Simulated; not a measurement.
### A low-energy model for NaFeO2 (R-3m): bands, U and J

Symmetry: R-3m, No. 166, trigonal system. Conventional cell: a = 3.019 Å, b = 3.019 Å, c = 15.934 Å, α = 90.00°, β = 90.00°, γ = 120.00°. Na has 6 O at 2.49 Å nearest. Nearest to Fe lie 6 O at 1.95 Å. Nearest to O lie 3 Fe at 1.95 Å and 3 Na at 2.49 Å. Farther neighbours and most contacts between anions are not listed.

```xyz
4
Lattice="-2.3550 -2.3550 -4.4896 -2.3550 -4.4896 -2.3550 -4.4896 -2.3550 -2.3550" Properties=species:S:1:pos:R:3 pbc="T T T"
Na    0.0000    0.0000    0.0000
Fe   -4.5998   -4.5998   -4.5998
O    -7.1572   -7.1572   -7.1572
O    -2.0423   -2.0423   -2.0423
```

```
method              : DFT, PBEsol, plane waves, PAW (and 1 further level or step)
program             : unnamed code
settings of one run : cutoff 420 eV, 8×8×8 k-mesh, smearing width 0.08 eV, default PAW, coordination {"Fe": "octahedral"}, magnetic state non-magnetic by constraint
cost                : 2 runs, 10 min in all on 4 threads of Arm Neoverse V1, shared host (the runs of this entry)
notes               : The database entry behind the starting cell differs from later determinations by our own check (an axis about 1.0 % short against later determinations). This run has no spin polarisation although its electron count is odd. The cell and positions come from the Crystallography Open Database and are kept as given unless a step says otherwise. The bands cross the Fermi level under this constraint, which need not be the crystal’s state: magnetic order, correlation or a lattice distortion may open a gap.
Fe t2g              : U 3.11 eV, U′ 2.09 eV, J 0.49 eV, bare V 19.4 eV
method              : constrained RPA on non-magnetic PBEsol, 6×6×6 mesh, static; search for lower states off
```

For Fe t2g, screening cuts the on-site interaction from 19.43 eV to 3.11 eV (16 %), while J goes only from 0.68 eV to 0.49 eV: the monopole is screened far more than the multipoles. U − 2J differs from U′ by +0.05 eV, so the Kanamori relation holds well.

[Paths, hosts, dates, memory and timing lines, banners, echoed tables and standing remarks are left out of the program output.]

[Logs are printed without paths, hosts, clocks, repeated set-up lines and the standing remarks that a program may print on its own settings, such as how far it seeks lower states.]

[Runs of the session that timed out or met a known fault of the program may be left out.]

[Hosts, paths, dates, database ids (printed as entryN), source tags and the programs' standing remarks are cut or masked in the printed files.]
